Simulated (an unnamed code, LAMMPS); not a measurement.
## A ladder of settings on liquid hydrogen fluoride at 273 K (184 atoms)

One fixed geometry of liquid hydrogen fluoride at 273 K (184 atoms) is solved on a ladder of settings. A setting counts as converged where the r.m.s. difference of forces stays under 1 % of the r.m.s. force.

Main program and level: unnamed code; Kohn-Sham DFT, PBE, PAW (set soft_2), plane waves.

**Experiments to compare with.** Intramolecular bond length from neutron diffraction on liquid DF at 293 K by Deraman et al. (1985), quoted for comparison with the model (as quoted in “Towards an effective potential for the monomer, dimer, hexamer, solid   and liquid forms of hydrogen fluoride”, 1999, arxiv:cond-mat/9903051): nearest F–H distance 0.958 Å at 293 K; nearest F–F distance 2.56 Å at 293 K.

Report form: the programs' logs are mostly left out.

### 1. The structure

The cell holds 184 atoms: 92 F and 92 H. Its edges and angles: a = 14.503 Å, b = 14.503 Å, c = 14.503 Å, α = 90.0°, β = 90.0°, γ = 90.0°. 92 hydrogen fluoride placed at random, at 1 g/cm³; overlaps pushed apart, then 10 ps at 373 K with a harmonic two-site HF with charges of 0.5 e and a 12-6 site on F. Snapshot after 20 ps at 273 K and fixed volume. The starting density is a measured one.

What the set-up can't give: The starting topology of bonds comes from the classical model, and needn't be the one that DFT or experiment would give. Only the Γ point is sampled, in a cell whose shortest periodic width is 15 Å.

### 2. The classical run that made the cell

A classical potential supplies the starting structure, since it reaches far longer times than DFT.

This step: classical MD, a harmonic two-site HF with charges of 0.5 e and a 12-6 site on F (LAMMPS 22 Jul 2025 - Update 4).

Contents of in.lmp:

```
# liquid hydrogen fluoride
units real
atom_style full
boundary p p p
bond_style harmonic
angle_style harmonic
dihedral_style opls
improper_style harmonic
special_bonds lj 0 0 0.5 coul 0 0 0.75
read_data data.lmp
neigh_modify delay 0 every 1 check yes one 4000
comm_modify cutoff 12.0
timestep 0.5
thermo_style custom step time temp pe press density
thermo_modify norm yes
# push overlapping molecules apart
pair_style soft 2.6
pair_coeff * * 0.0
variable a equal ramp(1,60)
fix ad all adapt 1 pair soft a * * v_a
velocity all create 373 548141 mom yes dist gaussian
fix lim all nve/limit 0.03
fix lan all langevin 373 373 50 548142 zero yes
thermo 1000
run 3000 post no
unfix ad
pair_style lj/cut/coul/long 9.0
pair_modify mix arithmetic tail yes
pair_coeff 1 1 0.1200 2.8300   # F
pair_coeff 2 2 0.0000 1.0000   # H
kspace_style pppm 1.0e-4
thermo 100
minimize 1e-5 1e-3 300 3000
reset_timestep 0
# [... 14 lines left out ...]
compute msd all msd com yes
thermo 5000
fix md all nvt temp 273 273 100
run 20000 post no
print "== T273: mean square displacement over the hold $(c_msd[4]:%.2f) A^2"
unfix md
uncompute msd
write_dump all custom T273.dump id type xs ys zs modify sort id
```

On the command line:

```
> lmp -in in.lmp -log none -nocite
```

The input also reads data.lmp (atoms, bonds and types; not printed here).

### 3. Plane-wave single point

This run is the reference for what follows, at a cutoff of 420 eV.

Contents of input.yaml:

```yaml
crystal:
  lattice:
    - [14.50261, 0.0, 0.0]
    - [0.0, 14.50261, 0.0]
    - [0.0, 0.0, 14.50261]
  atoms:
    - { symbol: F, position: [0.80127, 0.00017, 0.12631] }
    - { symbol: H, position: [0.8459, 0.96103, 0.15665] }
    - { symbol: F, position: [0.84768, 0.3987, 0.84057] }
    - { symbol: H, position: [0.79385, 0.38779, 0.80546] }
    - { symbol: F, position: [0.87646, 0.2871, 0.11894] }
    - { symbol: H, position: [0.85006, 0.26457, 0.06308] }
    - { symbol: F, position: [0.20951, 0.37896, 0.46979] }
    - { symbol: H, position: [0.17396, 0.40965, 0.51912] }
    - { symbol: F, position: [0.8346, 0.53189, 0.61363] }
    - { symbol: H, position: [0.77714, 0.5389, 0.64652] }
    - { symbol: F, position: [0.14712, 0.77547, 0.37517] }
    - { symbol: H, position: [0.11824, 0.7789, 0.31734] }
    - { symbol: F, position: [0.17801, 0.40374, 0.21374] }
    - { symbol: H, position: [0.20585, 0.4539, 0.17805] }
    - { symbol: F, position: [0.41687, 0.98626, 0.12708] }
    - { symbol: H, position: [0.3982, 0.92723, 0.14531] }
    - { symbol: F, position: [0.71026, 0.56919, 0.69546] }
    - { symbol: H, position: [0.65099, 0.56653, 0.72527] }
    - { symbol: F, position: [0.55135, 0.37363, 0.74601] }
    - { symbol: H, position: [0.49713, 0.34324, 0.77282] }
    - { symbol: F, position: [0.28552, 0.19188, 0.09561] }
    - { symbol: H, position: [0.28339, 0.16601, 0.15643] }
    - { symbol: F, position: [0.31504, 0.85102, 0.60784] }
    - { symbol: H, position: [0.36042, 0.84609, 0.65254] }
    - { symbol: F, position: [0.53324, 0.76089, 0.09123] }
    - { symbol: H, position: [0.52491, 0.7157, 0.13837] }
    - { symbol: F, position: [0.03166, 0.96703, 0.29759] }
    - { symbol: H, position: [0.04727, 0.03085, 0.30193] }
    - { symbol: F, position: [0.99573, 0.4923, 0.65101] }
    - { symbol: H, position: [0.931, 0.51438, 0.64153] }
    - { symbol: F, position: [0.60373, 0.14511, 0.74122] }
    - { symbol: H, position: [0.60271, 0.09687, 0.78965] }
    [... 146 atom lines left out ...]
    - { symbol: F, position: [0.85386, 0.16207, 0.83011] }
    - { symbol: H, position: [0.86922, 0.11324, 0.786] }
    - { symbol: F, position: [0.19785, 0.49793, 0.80846] }
    - { symbol: H, position: [0.2126, 0.43627, 0.78434] }
    - { symbol: F, position: [0.09647, 0.56555, 0.3513] }
    - { symbol: H, position: [0.04284, 0.55153, 0.31666] }
kpoints:
  mp_grid: { grid: [1, 1, 1] }
hamiltonian:
  xc: pbe
scf:
  occupations: { method: gaussian, width: 0.05 }
output:
  forces: true
  stress: true
  populations: true
  dos:
    method: { smearing: { sigma: 0.1 } }
    de: 0.1
    projected: { site_lists: { F: [F], H: [H] } }
  eigenvalues: true
  write_density: true
  write_potential: true
  volumetric_format: npy
```

On the command line:

```
> dft run input.yaml --threads 16 --pin off --max-ram 31232MiB --backend cpu --events-out ev --progress --plain --runs-dir out
```

The job ended after 36 s (16 threads of Arm Neoverse N1, shared host; peak memory 4.4 GiB).

The program notes that the exchange-correlation potential is rough where the density is thin.

Read from the output:

- free energy: -75847.9527 eV
- free energy per atom: -412.2171 eV/atom
- SCF cycles: 9
- pressure: 3.175 GPa
- r.m.s. force component: 0.686 eV/Å
- longest force: 3.043 eV/Å
- Fermi energy: -2.332 eV
- gap (highest filled to lowest empty level): 7.152 eV
- spilling of the projection: 0.006742

The r.m.s. force component of 0.69 eV/Å and the pressure of 3.2 GPa set the scale for the differences below.

### 4. Support functions high

With localised support functions most steps grow linearly with size, though the diagonalisation grows faster unless the density matrix is cut; this run measures error and cost at this size. Besides, the program derives a nominal cutoff of 795 eV for this run, against the reference's 420.

This step: Kohn-Sham DFT, PBE, PAW (set soft_2), localised support functions (high) (unnamed code).

input.yaml, the sections that differ from step 3:

```yaml
scf:
  occupations: { method: gaussian, width: 0.05 }
  eigensolver: { kind: { support_functions: { accuracy: high } } }
  mixing: { beta: 0.4 }
  max_iter: 150
output:
  forces: true
  stress: true
  populations: true
  dos:
    method: { smearing: { sigma: 0.15 } }
    de: 0.1
    projected: { site_lists: { F: [F], H: [H] } }
  eigenvalues: true
# crystal, kpoints, hamiltonian: as in step 3
```

The job ended after 14 min (16 threads; peak memory 29 GiB; 3.7 h of CPU time).

The program notes that the band table was not solved further than the SCF left it, no search for missed states was made and it switched symmetry off.

Keys that differ from the reference: support_functions.accuracy = "high", scf.max_iter = 150 and scf.mixing.beta = 0.4.

Forces differ from the reference by 16 meV/Å r.m.s., 2.3 % of their size, over a tolerance of 1 %; the energy by -7.3 meV/atom and the pressure by -0.051 GPa. It took 14 min and 20 cycles; the reference's time can't be set against it, since the two runs asked for unlike analyses. The two runs also began from different starting densities, which bears on cycles and time.

### 5. Cutoff 300 eV

A lower cutoff means fewer plane waves; the question is what that does to the forces. It goes from 420 to 300 eV.

This step: Kohn-Sham DFT, PBE, PAW (set soft_2), plane waves (unnamed code).

input.yaml, the sections that differ from step 4:

```yaml
scf:
  occupations: { method: gaussian, width: 0.05 }
basis:
  ecutwfc: "300 eV"
# crystal, kpoints, hamiltonian, output: as in step 4
```

Run time: 25 s. Hardware: 16 threads; peak memory 2.9 GiB; 6 min of CPU time.

The program notes that the cutoff lies under the one recommended for these potentials.

Forces differ from the reference by 72 meV/Å r.m.s., 10 % of their size, far over a tolerance of 1 %; the energy by +341 meV/atom and the pressure by -0.066 GPa. The setting is coarser than the default on purpose.

### 6. Charge +1 (smearing 0.025 eV, spin polarised)

One electron is taken out with the atoms held, which probes the frontier levels; spin is allowed. Besides, the occupations change to fermi-dirac smearing of 0.025 eV.

input.yaml, the sections that differ from step 5:

```yaml
total_charge: 1
scf:
  occupations: { method: fermi_dirac, width: 0.025 }
  lower_state_search: "off"
output:
  forces: true
  stress: true
  populations: true
  dos:
    method: { smearing: { sigma: 0.08 } }
    de: 0.1
    projected: { site_lists: { F: [F], H: [H] } }
  eigenvalues: true
  write_density: true
  write_potential: true
  volumetric_format: npy
magnetization:
  spin_polarized: true
# crystal, kpoints, hamiltonian: as in step 5
# basis: removed
```

Wall time 4.6 min (16 threads); peak memory 7.8 GiB.

The program notes that spin was on with no starting moments.

Keys that differ from the reference: magnetization.spin_polarized = true, scf.lower_state_search = "off", scf.occupations.method = "fermi_dirac", scf.occupations.width = 0.025 and total_charge = 1.

Forces differ from the reference by 53 meV/Å r.m.s., 7.7 % of their size. It took 7.7 times the reference's time (shared host, so rough). The two runs also began from different starting densities, which bears on cycles and time. The charged cell sits on a uniform background, and 12 levels, counted over both spins, are partly filled, with a moment of 0.58 μB; smearing, self-interaction or a start without moments can each leave the charge so.

Read from the output:

| Quantity | Value |
| --- | --- |
| free energy | -75841.7023 eV |
| free energy per atom | -412.1832 eV/atom |
| SCF cycles | 80 |
| pressure | 3.193 GPa |
| r.m.s. force component | 0.6824 eV/Å |
| longest force | 3.028 eV/Å |
| Fermi energy | -6.394 eV |
| levels partly filled by over 2 per cent | 12 |
| total moment | 0.5787 μB |
| absolute moment | 0.6114 μB |
| spilling of the projection | 0.006697 |

Length of the force by element:

```tsv
element	coordination	atoms	mean length of the force (eV/Å)	spread	least	most
F	all	92	1.28	0.599	0.297	3.03
H	all	92	0.771	0.463	0.0968	2.12
```

Löwdin charges by element (they lack the spilled electrons, 0.027 e an atom on average):

```tsv
element	coordination	atoms	mean charge (e)	spread	least	most
F	all	92	-0.429	0.0163	-0.465	-0.388
H	all	92	0.493	0.0074	0.479	0.519
```

States in the cell by windows of 1 eV, zero at the Fermi level; the larger projections on atomic orbitals stand beside the total:

```tsv
from (eV)	to (eV)	total up	total down	F p	H s
-10	-9	0.0	0.0	0.0	0.0
-9	-8	0.4	0.3	0.5	0.2
-8	-7	17.2	17.2	25.3	7.2
-7	-6	15.0	15.0	22.5	5.4
-6	-5	13.6	13.6	21.2	3.8
-5	-4	10.3	10.3	16.7	2.2
-4	-3	14.1	14.1	24.1	2.0
-3	-2	20.1	19.9	36.5	1.3
-2	-1	60.3	59.8	119.0	0.3
-1	0	124.0	123.3	246.4	0.2
0	1	0.9	2.4	3.4	0.0
1	5	0.0	0.0	0.0	0.0
```

The curve was stored every 0.100 eV, coarse against its broadening of 0.08 eV, so these counts are rough.

Between -23 and -10 eV lie 184 more states.

The levels nearest the highest filled one (over half full), pooled over k-points and spins:

```tsv
level less the highest filled one (eV)	occupation
-0.0444	0.955
-0.0416	0.95
-0.0312	0.926
-0.0227	0.899
-0.0185	0.883
0	0.782
7.69	0
7.69	0
8.48	0
8.48	0
8.52	0
8.52	0
```

Spin density in the bc plane at fractional x = 0.200, with atoms of F and H within 0.2 Å of it.

Ten even steps from '0' (-0.09 × 1e-2 e/Å³) to '9' (7.18 × 1e-2 e/Å³), each cell a mean:
```
00000000000000000000000000000000000000000
00000000000000000000000000000000000000000
00000000000000000000000000100000000000000
00000000000000000000000000000000000000000
00000000000000000000000000000000000000000
00000000000001100000000000000000000000000
00000000000000000000000000000000000000000
00000000000000000000000000000000000000000
00000000000000000000000000000000000000000
00000000000000000000000000000000000000000
00000000000000000000000000000000000000000
00000000000000000000000000000000000048410
00000000000000000000000000000000000034000
00000000000000000000000000000000000000000
30000000000000000000000000000000000000002
91000000000000000000000000000000000000018
00000000000000000000000000000000000000000
00000000000000000000000000000000000000000
00000000000000000000000000000000000000000
00000000000000000000000000000000000000000
00000000000000000000000000000000000000000
00000000000000000000000000000000000000000
00000000000000000000000000000000000000000
00000000000000000000000000000000000000000
```
Columns run along b (14.5 Å), rows up along c (14.5 Å). Atoms in or near the plane, at fractional coordinates: F at (0.38, 0.47), H at (0.45, 0.18), H at (0.72, 0.93), H at (0.55, 0.36), H at (0.76, 0.44), H at (0.10, 0.57), F at (0.64, 0.87), H at (0.59, 0.84), F at (0.91, 0.50), F at (0.50, 0.81), H at (0.44, 0.78).

Valence density in the bc plane at fractional x = 0.200, with atoms of F and H within 0.2 Å of it. It is the smooth field of the valence electrons, not physical close to the nuclei.

Ten steps, logarithmic in the rise over the least value, from '0' (0 e/Å³) to '9' (10 e/Å³), each cell a mean:
```
00000000000000000000000000001368863000000
00000000000000000000000013433455542000000
00000000000000000001111247985211100000000
00000000000000000135764467985200000000000
00000000000023432358996333331000000000000
00000000000247874345663100000000000000000
00000000001246763111110000000000000000000
00000000000012211000000000000000000000000
00122210000000000110000000000000000000000
00245421000000001221000000000000000001000
00235420000000112221000000000010001245531
00011100000002466420000000001233211479962
00000000000013799620000000001344311368752
32100000000002576410000000001245310112344
76310000000000111100124310000134431000257
86310000000000000000135421000123321000257
42100000000100000000012210000001100000023
00000000001111134421000000000000000000000
00000000000001368853100000000000000000000
00000000000000257654221000000000000000000
00000000000000012223554200000000000000000
00000000100000000013454200000000000000000
00000000000000000001111000000001100000000
00000000000000000000000000000135531000000
```
Columns run along b (14.5 Å), rows up along c (14.5 Å). Atoms in or near the plane, at fractional coordinates: F at (0.38, 0.47), H at (0.45, 0.18), H at (0.72, 0.93), H at (0.55, 0.36), H at (0.76, 0.44), H at (0.10, 0.57), F at (0.64, 0.87), H at (0.59, 0.84), F at (0.91, 0.50), F at (0.50, 0.81), H at (0.44, 0.78).

### 7. Own harder PAW set (1050 eV)

The potentials are swapped, which tests an error that a higher cutoff doesn't remove. Both sets freeze the same number of core electrons. Besides, the cutoff goes from 420 to 1050 eV.

This step: Kohn-Sham DFT, PBE, PAW (dft set), plane waves (unnamed code).

input.yaml, the sections that differ from step 6:

```yaml
hamiltonian:
  xc: pbe
  pseudopotentials: { kind: paw, source: dft }
scf:
  occupations: { method: gaussian, width: 0.05 }
output:
  forces: true
  stress: true
  populations: true
  dos:
    method: { smearing: { sigma: 0.15 } }
    de: 0.1
    projected: { site_lists: { F: [F], H: [H] } }
  eigenvalues: true
# crystal, kpoints: as in step 6
# total_charge: removed
# magnetization: removed
```

Run time: 2.3 min. Hardware: 16 threads; peak memory 15 GiB; 35 min of CPU time.

Keys that differ from the reference: hamiltonian.pseudopotentials.kind = "paw" and hamiltonian.pseudopotentials.source = "dft".

Forces differ from the reference by 31 meV/Å r.m.s., 4.5 % of their size; the pressure by -0.081 GPa. It took 2.3 min and 10 cycles; the reference's time can't be set against it, since the two runs asked for unlike analyses.

### 8. Spin polarised

Spin is switched on, but no starting moments are typed.

This step: Kohn-Sham DFT, PBE, PAW (set soft_2), plane waves (unnamed code).

input.yaml, the sections that differ from step 7:

```yaml
hamiltonian:
  xc: pbe
scf:
  occupations: { method: gaussian, width: 0.05 }
  lower_state_search: "off"
output:
  forces: true
  stress: true
  populations: true
  dos:
    method: { smearing: { sigma: 0.1 } }
    de: 0.1
    projected: { site_lists: { F: [F], H: [H] } }
  eigenvalues: true
magnetization:
  spin_polarized: true
# crystal, kpoints: as in step 7
```

Elapsed: 37 s, on 16 threads; peak memory 5.1 GiB; 9 min of CPU time.

Keys that differ from the reference: magnetization.spin_polarized = true and scf.lower_state_search = "off".

Forces differ from the reference by 0.015 meV/Å r.m.s., 0.0022 % of their size. The run ended on the unpolarised solution; from a start without moments that doesn't show that none is preferred.

Read from the output:

| Property | Result |
| --- | --- |
| free energy | -75847.9527 eV |
| free energy per atom | -412.2171 eV/atom |
| SCF cycles | 10 |
| pressure | 3.175 GPa |
| r.m.s. force component | 0.686 eV/Å |
| longest force | 3.043 eV/Å |
| Fermi energy | -2.332 eV |
| gap (highest filled to lowest empty level) | 7.152 eV |
| spilling of the projection | 0.006742 |

Length of the force by element:

```tsv
element	coordination	atoms	mean length of the force (eV/Å)	spread	least	most
F	all	92	1.28	0.587	0.362	3.04
H	all	92	0.785	0.461	0.141	2.12
```

Löwdin charges by element (they lack the spilled electrons, 0.027 e an atom on average):

```tsv
element	coordination	atoms	mean charge (e)	spread	least	most
F	all	92	-0.438	0.0199	-0.491	-0.394
H	all	92	0.492	0.0076	0.478	0.52
```

Density of states as counts of states in windows of 1 eV (from the Fermi level), total and the larger projections:

```tsv
from (eV)	to (eV)	total up	total down	F p
-10	-9	14.3	14.3	22.3
-9	-8	10.2	10.2	16.5
-8	-7	14.0	14.0	23.9
-7	-6	17.7	17.7	32.2
-6	-5	62.2	62.2	123.0
-5	-4	109.6	109.6	218.2
-4	-3	16.0	16.0	31.8
-3	3	0.0	0.0	0.0
3	4	1.0	1.0	0.0
4	5	6.0	6.0	0.4
```

Between -26 and -10 eV lie 239 more states.

The levels nearest the highest filled one (over half full), pooled over k-points and spins:

```tsv
level less the highest filled one (eV)	occupation
-0.115	1
-0.115	1
-0.0657	1
-0.0657	1
0	1
0	1
7.15	0
7.15	0
7.92	0
7.92	0
7.99	0
7.99	0
```

### 9. Functional r2SCAN (500 eV)

The meta-GGA r2SCAN uses the kinetic energy density as well as the density and its gradient. Besides, the cutoff goes from 420 to 500 eV.

This step: Kohn-Sham DFT, r2SCAN, PAW (set soft_2), plane waves (unnamed code).

input.yaml, the sections that differ from step 8:

```yaml
hamiltonian:
  xc: r2scan
scf:
  occupations: { method: gaussian, width: 0.05 }
output:
  forces: true
  stress: true
  populations: intrinsic
  dos:
    method: { smearing: { sigma: 0.15 } }
    de: 0.1
    projected: { site_lists: { F: [F], H: [H] } }
  eigenvalues: true
# crystal, kpoints: as in step 8
# magnetization: removed
```

Run time: 78 s. Hardware: 16 threads; peak memory 8.7 GiB.

Forces differ from the reference by 271 meV/Å r.m.s., 39 % of their size; the pressure by -1.3 GPa and the gap by +1.0 eV. It took 78 s and 10 cycles; the reference's time can't be set against it, since the two runs asked for unlike analyses.

[end of part 1 of 2]

[Logs are printed without paths, hosts, clocks, repeated set-up lines and the standing remarks that a program may print on its own settings, such as how far it seeks lower states.]

[Hosts, paths, dates, database ids (printed as entryN), source tags and the programs' standing remarks are cut or masked in the printed files.]
